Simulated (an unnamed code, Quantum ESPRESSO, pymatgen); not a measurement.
## LiVCuO4: PBEsol with and without corrections, against experiment

A determination of LiVCuO4 (Acta Crystallographica C 45 1205 1989; from the Crystallography Open Database) has the symmetry Imma by its coordinates and, in the standard setting, a = 5.6620 Å, b = 5.8090 Å, c = 8.7580 Å, at room temperature. Of 1 other database entry left by a screen for date, conditions and known doubts (one for each paper, copies merged, outliers from papers on other subjects dropped), 1 agrees within 0.3 % on the edges; its volume differs by -0.2 %. The paper may order the axes otherwise. The calculations give a static lattice, without the thermal and zero-point expansion that the measured cell holds, so a cell somewhat smaller than measured can be the better one. Measured, LiVCuO4 is antiferromagnetic below 2.3 K (arxiv:cond-mat/0201403), and the spin runs start from parallel moments. How near does each level of theory come, and at what cost?

Method: plane-wave DFT, scalar-relativistic, without spin-orbit coupling; levels PBEsol, PBEsol+U and PBEsol-D3(BJ), program as each step says, in the unnamed code.

## 1. The starting structure

The structure is orthorhombic, space group Imma (No. 74). The conventional cell has a = 5.662 Å, b = 5.809 Å, c = 8.758 Å, α = 90.00°, β = 90.00°, γ = 90.00°. Nearest to Li lie 6 O at 2.11 to 2.18 Å. Nearest to V lie 4 O at 1.67 to 1.80 Å. Cu has 6 O at 1.97 to 2.41 Å nearest. Nearest to O lie 1 V at 1.67 Å and 2 Li at 2.11 Å and 1 Cu at 2.41 Å. Nearest to O lie 1 V at 1.80 Å and 2 Cu at 1.97 Å and 1 Li at 2.18 Å. Farther neighbours and most contacts between anions are not listed.

## 2. PBEsol, the base run

PBEsol is the base level; it sets the cell against which the other runs are read. The cutoff is 420 eV.

The input, input.yaml:

```yaml
crystal:
  lattice:
    - [-2.831, 2.9045, 4.379]
    - [2.831, -2.9045, 4.379]
    - [2.831, 2.9045, -4.379]
  atoms:
    - { symbol: Li, position: [0.0, 0.0, 0.5] }
    - { symbol: Li, position: [0.0, 0.5, 0.0] }
    - { symbol: V, position: [0.636, 0.386, 0.25], spin: 2.0 }
    - { symbol: V, position: [0.364, 0.614, 0.75], spin: 2.0 }
    - { symbol: Cu, position: [0.0, 0.0, 0.0], spin: 0.6 }
    - { symbol: Cu, position: [0.5, 0.0, 0.5], spin: 0.6 }
    - { symbol: O, position: [0.2912, 0.2748, 0.0164] }
    - { symbol: O, position: [0.7584, 0.2748, 0.4836] }
    - { symbol: O, position: [0.7088, 0.7252, 0.9836] }
    - { symbol: O, position: [0.2416, 0.7252, 0.5164] }
    - { symbol: O, position: [0.2493, 0.2345, 0.4852] }
    - { symbol: O, position: [0.2493, 0.7641, 0.0148] }
    - { symbol: O, position: [0.7507, 0.2359, 0.9852] }
    - { symbol: O, position: [0.7507, 0.7655, 0.5148] }
magnetization:
  spin_polarized: true
kpoints:
  mp_grid: { grid: [7, 7, 7] }
scf:
  occupations: { method: fermi_dirac, width: 0.05 }
hamiltonian:
  xc: pbesol
  pseudopotentials: { kind: paw }
relax:
  f_tol: 0.01
  max_steps: 60
  cell: { stress_tol: 0.02 }
output:
  forces: true
  stress: true
```

Started as:

```sh
dft run input.yaml --threads 4 --pin off --max-ram 8192MiB --backend cpu --events-out ev --progress --plain --runs-dir out
```

Numbers of over 12 decimals in the logs are rounded to 6 here.

The program printed:

```text
Engine: dft, x86_64-unknown-linux-gnu
Pseudopotentials: kind: paw
Pseudopotential: Li, paw, valence charge 3, recommended cutoff 420 eV (normal), Li.paw
Pseudopotential: V, paw, valence charge 13, recommended cutoff 420 eV (normal), V.paw
Pseudopotential: Cu, paw, valence charge 19, recommended cutoff 420 eV (normal), Cu.paw
Pseudopotential: O, paw, valence charge 6, recommended cutoff 420 eV (normal), O.paw
Functional definition: PBEsol
  exchange = pbesol_x
  correlation = pbesol_c
Crystal: 14 atoms, lattice volume = 144.028 Å³
Basis set: ecut = 420 eV, 2795 PW (Γ), exchange–correlation on 80×80×80 points (8 copies of the dense FFT grid, shifted against one another)
Bands: 76, of which v1, the nominal top of the filled ones, is band 59 counted from 1 (58 counted from 0)
Symmetry: 8 space group operations
Space group: Imma (ITA 74), of the structure as read, at distance tolerance 5.2e-5 Å
Magnetic group: BNS 74.554 (UNI 652), of the structure as read, at distance tolerance 5.2e-5 Å
k-points: 64 of 343
Non-local potential: Li, projectors of the file, l = 0: 3, l = 1: 2, l = 2: 1
Non-local potential: V, projectors of the file, l = 0: 3, l = 1: 2, l = 2: 3, l = 3: 1
Non-local potential: Cu, projectors of the file, l = 0: 3, l = 1: 2, l = 2: 3, l = 3: 1
Non-local potential: O, projectors of the file, l = 0: 2, l = 1: 2, l = 2: 1
PAW form: soft (Blöchl's): semilocal exchange-correlation on the pseudo side does not see the compensation charge
PAW frozen core: V, regenerated for the run's functional, and the local potential with it (the file was generated under x = pbe(κ = 0.804, μ = 0.219515), c = pbe(β = 0.066725))
PAW frozen core: Cu, regenerated for the run's functional, and the local potential with it (the file was generated under x = pbe(κ = 0.804, μ = 0.219515), c = pbe(β = 0.066725))
PAW frozen core: O, regenerated for the run's functional, and the local potential with it (the file was generated under x = pbe(κ = 0.804, μ = 0.219515), c = pbe(β = 0.066725))
PAW one-centre angular grid: Li, 110 points (default); XC on 64 Gauss nodes
PAW one-centre angular grid: V, 590 points (default); XC on 64 Gauss nodes
PAW one-centre angular grid: Cu, 590 points (default); XC on 64 Gauss nodes
PAW one-centre angular grid: O, 110 points (default); XC on 64 Gauss nodes
Initial density: superposition of atomic densities (chi_scale 0.1, normalization cell, long waves kept (reshape's long-wave potential 0.05 eV rms))
Starting moments: Σ|m| = 5.2 μB on 4 of 14 sites
Initial wavefunctions: pseudopotential atomic-orbital guess
Functional: x = pbesol(κ = 0.804, μ = 0.123457), c = pbesol(β = 0.046)
SCF iter   1: F=—  HF=-23844.245457 eV  |F-HF|=—  |Δ(HF+E_count)|=         —  Δρ=6.79e-2 (↑6.79e-2 ↓5.64e-2)  dr2=8.11e0  dr2_m=2.50e0  M=0.864 μB ∫|m|=2.589 μB  β_m=0.30  ethr=3.10e-3  ⟨swp⟩=6.1  Hψ=32854  notcnv=0  defer=21
Mixer restart at iter 1: flushing history
preconditioner: auto → Kerker (q_TF=auto, 2.639 Å⁻¹)  [metal: Δε(μ)=0.003 eV  Ē_g=11.583 eV  σ=0.050 eV  W_gap=0.02  n_scr=54 (ndim 8)  ℏωp=28.0 eV  f_vac=0.000  D(μ)=7.58/eV (n_scr^D=60)]
spin=Collinear: Kerker preconditioning applied to the charge; magnetization (m = ρ↑ − ρ↓) channel mixes plain (no charge-response kernel on spin).
SCF iter   2: F=—  HF=-23843.125454 eV  |F-HF|=—  |Δ(HF+E_count)|=    1.12e0  Δρ=4.52e-2 (↑3.44e-2 ↓4.52e-2)  dr2=1.57e0  dr2_m=1.51e0  M=1.107 μB ∫|m|=2.690 μB  β_m=0.40  ethr=3.10e-3  ⟨swp⟩=2.0  Hψ=17451  notcnv=0  defer=1334
SCF iter   3: F=—  HF=-23844.179587 eV  |F-HF|=—  |Δ(HF+E_count)|=    1.05e0  Δρ=3.39e-2 (↑2.48e-2 ↓3.39e-2)  dr2=1.01e0  dr2_m=8.38e-1  M=1.250 μB ∫|m|=2.491 μB  β_m=0.63  ethr=1.33e-3  ⟨swp⟩=2.0  Hψ=13178  notcnv=0  defer=1305
SCF iter   4: F=—  HF=-23846.173995 eV  |F-HF|=—  |Δ(HF+E_count)|=    1.99e0  Δρ=3.52e-2 (↑1.36e-2 ↓3.52e-2)  dr2=1.49e0  dr2_m=5.22e-1  M=1.840 μB ∫|m|=2.384 μB  β_m=0.85  ethr=8.58e-4  ⟨swp⟩=3.0  Hψ=18053  notcnv=0  defer=1320
SCF iter   5: F=—  HF=-23846.207419 eV  |F-HF|=—  |Δ(HF+E_count)|=   3.34e-2  Δρ=7.83e-3 (↑7.54e-3 ↓7.83e-3)  dr2=2.33e-1  dr2_m=1.22e-2  M=1.999 μB ∫|m|=2.122 μB  β_m=0.81  ethr=8.58e-4  ⟨swp⟩=2.2  Hψ=15389  notcnv=0  defer=1250
SCF iter   6: F=—  HF=-23846.231351 eV  |F-HF|=—  |Δ(HF+E_count)|=         —  Δρ=5.92e-3 (↑5.92e-3 ↓4.41e-3)  dr2=6.11e-2  dr2_m=1.93e-2  M=1.994 μB ∫|m|=2.100 μB  β_m=0.81  ethr=1.97e-4  ⟨swp⟩=2.0  Hψ=15245  notcnv=0  defer=1247
Mixer restart at iter 6: flushing history
SCF iter   7: F=—  HF=-23846.260519 eV  |F-HF|=—  |Δ(HF+E_count)|=   2.92e-2  Δρ=1.80e-3 (↑1.51e-3 ↓1.80e-3)  dr2=7.49e-3  dr2_m=2.64e-3  M=1.992 μB ∫|m|=2.109 μB  β_m=0.90  ethr=5.18e-5  ⟨swp⟩=2.0  Hψ=17751  notcnv=0  defer=1333
SCF iter   8: F=—  HF=-23846.261977 eV  |F-HF|=—  |Δ(HF+E_count)|=   1.46e-3  Δρ=2.69e-3 (↑1.65e-3 ↓2.69e-3)  dr2=1.94e-2  dr2_m=6.70e-4  M=1.990 μB ∫|m|=2.116 μB  β_m=0.76  ethr=6.35e-6  ⟨swp⟩=2.0  Hψ=18123  notcnv=0  defer=1333
SCF iter   9: F=—  HF=-23846.256374 eV  |F-HF|=—  |Δ(HF+E_count)|=   5.60e-3  Δρ=1.40e-3 (↑8.73e-4 ↓1.40e-3)  dr2=3.35e-3  dr2_m=1.46e-4  M=1.992 μB ∫|m|=2.121 μB  β_m=0.65  ethr=6.35e-6  ⟨swp⟩=2.0  Hψ=18104  notcnv=0  defer=1333
[...]
relax step   7: F+E_penalty+E_count = -23846.28920264 eV  Δ(F+E_penalty+E_count) = +1.203e-2 eV  max|allowed force component| = 2.433e-3 eV/Å  Δτ_max = 0.0000 Å  P = -0.156 GPa  Ω = 141.085 Å³  stress off target by 2.10e-1 GPa  SCF on the basis re-selected at this cell (its energy is not comparable with the rows above)  (13 SCF iters)
relax step   8: F+E_penalty+E_count = -23846.29004650 eV  Δ(F+E_penalty+E_count) = -8.439e-4 eV  max|allowed force component| = 1.270e-2 eV/Å  Δτ_max = 0.0034 Å  P = -0.046 GPa  Ω = 140.918 Å³  energy of the carried Pulay correction = +7.893e-4 eV  (7 SCF iters, dr2 threshold 1.10e-7 eV, accepted)
relax step   9: F+E_penalty+E_count = -23846.29014658 eV  Δ(F+E_penalty+E_count) = -1.001e-4 eV  max|allowed force component| = 1.631e-3 eV/Å  Δτ_max = 0.0019 Å  P = -0.018 GPa  Ω = 140.906 Å³  energy of the carried Pulay correction = +8.463e-4 eV  (7 SCF iters, dr2 threshold 1.04e-8 eV, accepted)
relax step  10: F+E_penalty+E_count = -23846.28916596 eV  Δ(F+E_penalty+E_count) = +9.806e-4 eV  max|allowed force component| = 1.599e-3 eV/Å  Δτ_max = 0.0000 Å  P = -0.024 GPa  Ω = 140.906 Å³  stress off target by 2.53e-2 GPa  SCF on the basis re-selected at this cell (its energy is not comparable with the rows above)  (8 SCF iters)
relax step  11: F+E_penalty+E_count = -23846.28928239 eV  Δ(F+E_penalty+E_count) = -1.164e-4 eV  max|allowed force component| = 1.086e-3 eV/Å  Δτ_max = 0.0002 Å  P = +0.005 GPa  Ω = 140.882 Å³  energy of the carried Pulay correction = +1.148e-4 eV  (8 SCF iters, dr2 threshold 1.60e-9 eV, accepted)
relax step  12: F+E_penalty+E_count = -23846.28917766 eV  Δ(F+E_penalty+E_count) = +1.047e-4 eV  max|allowed force component| = 1.085e-3 eV/Å  Δτ_max = 0.0000 Å  P = +0.005 GPa  Ω = 140.882 Å³  stress off target by 7.66e-3 GPa  SCF on the basis re-selected at this cell (its energy is not comparable with the rows above)  (7 SCF iters)
basis re-selected at this cell: Δ(F+E_penalty+E_count) = +1.047e-4 eV, ΔP = -0.000 GPa vs the last step (what re-selecting the basis moved, of the pressure what is left beyond the Pulay correction that the steps carried, after the strain that the cell walked since its last selection, with what the two solves' SCF thresholds leave and, on support functions, any second-order correction that the steps lacked; it is no m [...]
SCF converged after 7 iterations
Magnetization: 1.9883 μB (59.9942 up, 58.0058 down)
Absolute magnetization: 2.0967 μB (∫|ρ↑−ρ↓|, with the PAW one-centre terms)
Spin contamination: 0.0041 ħ² per cell (⟨S²⟩ above its minimum at these occupations)
Per-site moments (μB) at R_I (Å): [(0.000353091, 0.855141), (0.000353091, 0.855141), (0.016277, 0.687948), (0.016277, 0.687948), (0.585729, 0.804801), (0.585729, 0.804801), (0.025438, 0.687948), (0.025438, 0.687948), (0.025438, 0.687948), (0.025438, 0.687948), (0.138484, 0.742264), (0.138484, 0.742264), (0.138484, 0.742264), (0.138484, 0.742264)]
Free energy (F): -23846.289178 eV
Harris-Foulkes:  -23846.289178 eV  (|F-HF|=1.82e-11)
Internal energy: -23846.284691 eV  (E = F + TS)
E sigma→0 (E₀):  -23846.286934 eV
Entropy (-TS):   -0.004487 eV (-0.320 meV/atom)
Fermi energy:    8.385533 eV
--- Per-component energies (eV) ---
  E_band       = -1700.722632
  E_kinetic    = 2704.506772
  E_local      = -16400.127444  (includes V_loc(G=0)·N_el)
  E_nonlocal   = 1007.366623
  E_hartree    = 6950.776282
  E_xc         = -1036.734283
  E_vxc        = -1330.159181  (∫ρ·V_xc dr)
  E_paw        = -6673.206011  (= ΣΔE_a)
  E_vpaw       = -1583.882575  (= ΣTr[D̂ρ^β])
  E_aug_tail   = 0.020762  (compensation charges beyond the density's cutoff)
  E_ewald      = -10399.881458
  E_core_change = 0.994066  (= ΣΔE_core)
  E_smearing   = -0.004487  (= −TS)
  E_closure    = -0.000000  (closes the sum)
  Σ components = -23846.289178   (vs F -23846.289178, Δ=0.00e0)
--- Forces (eV/Å), atoms counted from 1 ---
  atom   1  Li     0.00000000     0.00000000    -0.00000000
  atom   2  Li     0.00000000    -0.00000000     0.00000000
  atom   3  V      0.00000000     0.00000000     0.00088495
  atom   4  V     -0.00000000    -0.00000000    -0.00088495
  atom   5  Cu    -0.00000000    -0.00000000     0.00000000
  atom   6  Cu    -0.00000000     0.00000000     0.00000000
  atom   7  O      0.00000000    -0.00065399     0.00005672
  atom   8  O     -0.00000000     0.00065399     0.00005672
  atom   9  O     -0.00000000     0.00065399    -0.00005672
  atom  10  O      0.00000000    -0.00065399    -0.00005672
  atom  11  O      0.00108491    -0.00000000    -0.00013619
  atom  12  O     -0.00108491     0.00000000    -0.00013619
  atom  13  O      0.00108491     0.00000000     0.00013619
  atom  14  O     -0.00108491     0.00000000     0.00013619
  max |Σ_I F_I| component: 1.19e-18 eV/Å
--- Stress (GPa, compression-positive) ---
        0.007657       0.000000       0.000000
        0.000000       0.005132      -0.000000
        0.000000      -0.000000       0.001259
  P = ⅓ Tr σ = 0.0047 GPa (0.047 kbar)
--- Relaxed structure (9 steps of the walk, 9 accepted, 3 SCFs on fresh bases) ---
  F+E_penalty+E_count = -23846.28917766 eV   max|allowed force component| = 1.085e-3 eV/Å   (the final SCF, on the basis selected at the relaxed cell)
  cell:  # Å, volume = 140.8823 Å³
    - [-2.814804, 2.863970, 4.368976]
    - [2.814804, -2.863970, 4.368976]
    - [2.814804, 2.863970, -4.368976]
  atoms:
    - { symbol: Li, position: [5.551115123125783e-17, 0.0, 0.5] }
    - { symbol: Li, position: [-5.551115123125783e-17, 0.5, -5.551115123125783e-17] }
    - { symbol: V, position: [0.634701, 0.384701, 0.250000] }
    - { symbol: V, position: [0.365299, 0.615299, 0.750000] }
    - { symbol: Cu, position: [0, 0, 0] }
    - { symbol: Cu, position: [0.500000, 0, 0.500000] }
    - { symbol: O, position: [0.286855, 0.273562, 0.013293] }
    - { symbol: O, position: [0.760269, 0.273562, 0.486707] }
    - { symbol: O, position: [0.713145, 0.726438, 0.986707] }
    - { symbol: O, position: [0.239731, 0.726438, 0.513293] }
    - { symbol: O, position: [0.249787, 0.235171, 0.485384] }
    - { symbol: O, position: [0.249787, 0.764403, 0.014616] }
    - { symbol: O, position: [0.750213, 0.235597, 0.985384] }
    - { symbol: O, position: [0.750213, 0.764829, 0.514616] }
```

Wall time 5 min (4 threads of Intel Xeon Platinum 8175M at 2.50GHz (Skylake/Cascade Lake), shared host); peak memory 1.4 GiB; 19 min of CPU time.

The PAW files were generated with PBE; the program regenerates their frozen core and local potential for this functional.

Step by step:

```
step  energy less that of the first step (eV)  largest force component (eV/Å)  pressure (GPa)  volume (Å³)
   1                                   0.0000                          0.1033           -2.74       144.03
   2                                  -0.0311                          0.0933           -1.21       142.30
   3                                  -0.0456                          0.0386            0.12       140.81
   4                                  -0.0455                          0.0109            0.05       140.90
   5                                  -0.0449                          0.0084           -0.02       141.07
   6                                  -0.0448                          0.0027            0.00       141.09
  7*                                  -0.0328                          0.0024           -0.16       141.09
   8                                  -0.0337                          0.0127           -0.05       140.92
   9                                  -0.0338                          0.0016           -0.02       140.91
 10*                                  -0.0328                          0.0016           -0.02       140.91
  11                                  -0.0329                          0.0011            0.01       140.88
 12*                                  -0.0328                          0.0011            0.00       140.88
```

Relaxation steps marked * repeat the geometry before them on a plane-wave basis chosen anew for their cell, so energy and pressure can jump there.

Forces are held to the 8 operations that the run works with; a distortion that breaks them can't arise in this run.

```
conventional cell, symmetrised  before  after  change
                         a (Å)   5.662  5.630  -0.6 %
                         b (Å)   5.809  5.728  -1.4 %
                         c (Å)   8.758  8.738  -0.2 %
              volume (Å³/atom)   10.29  10.06  -2.2 %
```

The atoms that moved most (Å, as changes of fractional coordinates times the final cell):

```
atom     dx      dy      dz  length
  O8  0.000   0.018  -0.011   0.021
  O9  0.000   0.018   0.011   0.021
  O7  0.000  -0.018  -0.011   0.021
 O10  0.000  -0.018   0.011   0.021
  V3  0.000   0.000  -0.011   0.011
  V4  0.000   0.000   0.011   0.011
```

The relaxed structure:

```xyz
14
Lattice="-2.8148 2.8640 4.3690 2.8148 -2.8640 4.3690 2.8148 2.8640 -4.3690" Properties=species:S:1:pos:R:3 pbc="T T T"
Li    1.4074    1.4320   -2.1845
Li    1.4074   -1.4320    2.1845
V     0.0000    1.4320    3.3615
V     2.8148    1.4320    1.0075
Cu    0.0000    0.0000    0.0000
Cu    0.0000    2.8640    0.0000
O     0.0000    0.0761    2.3904
O     0.0000    2.7878    2.3904
O     2.8148    2.7878    1.9786
O     2.8148    0.0761    1.9786
O     1.3251    1.4320   -0.0019
O     1.4897   -1.4320    4.3671
O     1.3251    4.2960    0.0019
O     1.4897    1.4320    4.3708
```

Conventional cell: a = 5.6296 Å (-0.57 %), b = 5.7279 Å (-1.40 %), c = 8.7379 Å (-0.23 %); volume 10.063 Å³ an atom; total moment 1.99 μB a primitive cell.

PBEsol: volume error -2.2 %. Part of it may come from the ferromagnetic order that the start imposes.

## 3. PBEsol+U (V 3.1 eV) (Cu 4 eV)

A Hubbard U localises the open shell, which usually raises moments and volume.

Changes to input.yaml since step 2:

```diff
@@ -29,2 +29,3 @@
   pseudopotentials: { kind: paw }
+  hubbard: [{ species: V, l: d, u_eff: 3.1 }, { species: Cu, l: d, u_eff: 4.0 }]
 relax:
```

The program printed:

```text
Li: projections on atomic orbitals take those of the free atom 1s2 2s1, of charge +0.00 (hamiltonian.pseudopotentials.projection_atoms); the dataset's partial waves leave at most 8.9e-11 of an orbital's norm unspanned inside its sphere
[...]
- { symbol: V, position: [0.365777, 0.615777, 0.75] }
    - { symbol: Cu, position: [0, 0, 0] }
    - { symbol: Cu, position: [0.500000, 0, 0.500000] }
[...]
- { symbol: O, position: [0.249685, 0.236797, 0.487112] }
    - { symbol: O, position: [0.249685, 0.762573, 0.012888] }
    - { symbol: O, position: [0.750315, 0.237427, 0.987112] }
    - { symbol: O, position: [0.750315, 0.763203, 0.512888] }
[key lines of the parts left out:]
SCF converged after 8 iterations
Magnetization: 2.0000 μB (60.0000 up, 58.0000 down)
Free energy (F): -23838.112960 eV
Fermi energy:    8.140896 eV
P = ⅓ Tr σ = -0.0068 GPa (-0.068 kbar)
```

The job ended after 5.4 min (4 threads; peak memory 1.7 GiB; 20 min of CPU time).

Conventional cell: a = 5.6413 Å (-0.37 %), b = 5.7496 Å (-1.02 %), c = 8.7515 Å (-0.07 %); volume 10.138 Å³ an atom; total moment 2.00 μB a primitive cell.

PBEsol+U (V 3.1 eV) (Cu 4 eV): volume error -1.5 %, against -2.2 % for PBEsol; the edges move by 0.38 % at most.

## 4. PBEsol-D3(BJ)

Semilocal functionals miss long-range dispersion, so an attractive term is added, which should shrink the cell.

Changes to input.yaml since step 3:

```diff
@@ -29,3 +29,3 @@
   pseudopotentials: { kind: paw }
-  hubbard: [{ species: V, l: d, u_eff: 3.1 }, { species: Cu, l: d, u_eff: 4.0 }]
+  dispersion: d3bj
 relax:
```

The program printed:

```text
[...]
Crystal: 14 atoms, lattice volume = 144.028 Å³
Basis set: ecut = 420 eV, 2795 PW (Γ), exchange–correlation on 80×80×80 points (8 copies of the dense FFT grid, shifted against one another)
Bands: 76, of which v1, the nominal top of the filled ones, is band 59 counted from 1 (58 counted from 0)
Symmetry: 8 space group operations
[...]
- { symbol: O, position: [0.758084, 0.270206, 0.487878] }
    - { symbol: O, position: [0.717673, 0.729794, 0.987878] }
    - { symbol: O, position: [0.241916, 0.729794, 0.512122] }
    - { symbol: O, position: [0.247583, 0.233874, 0.486292] }
    - { symbol: O, position: [0.247583, 0.761291, 0.013708] }
    - { symbol: O, position: [0.752417, 0.238709, 0.986292] }
    - { symbol: O, position: [0.752417, 0.766126, 0.513708] }
[key lines of the parts left out:]
SCF converged after 7 iterations
Magnetization: 1.9967 μB (59.9984 up, 58.0016 down)
Free energy (F): -23848.934925 eV
Fermi energy:    8.927838 eV
P = ⅓ Tr σ = 0.0004 GPa (0.004 kbar)
```

Run time: 8.4 min. Hardware: 4 threads; peak memory 1.4 GiB; 31 min of CPU time.

Conventional cell: a = 5.6183 Å (-0.77 %), b = 5.7009 Å (-1.86 %), c = 8.5015 Å (-2.93 %); volume 9.725 Å³ an atom; total moment 2.00 μB a primitive cell.

PBEsol-D3(BJ): volume error -5.5 %, against -2.2 % for PBEsol; the edges move by 2.71 % at most.

(Continued in part 2 of 2.)

[Logs are printed without paths, hosts, clocks, repeated set-up lines and the standing remarks that a program may print on its own settings, such as how far it seeks lower states.]

[Hosts, paths, dates, database ids (printed as entryN), source tags and the programs' standing remarks are cut or masked in the printed files.]

[Quantum ESPRESSO's closing line is left out.]

[This study's Quantum ESPRESSO runs used version 7.5.]
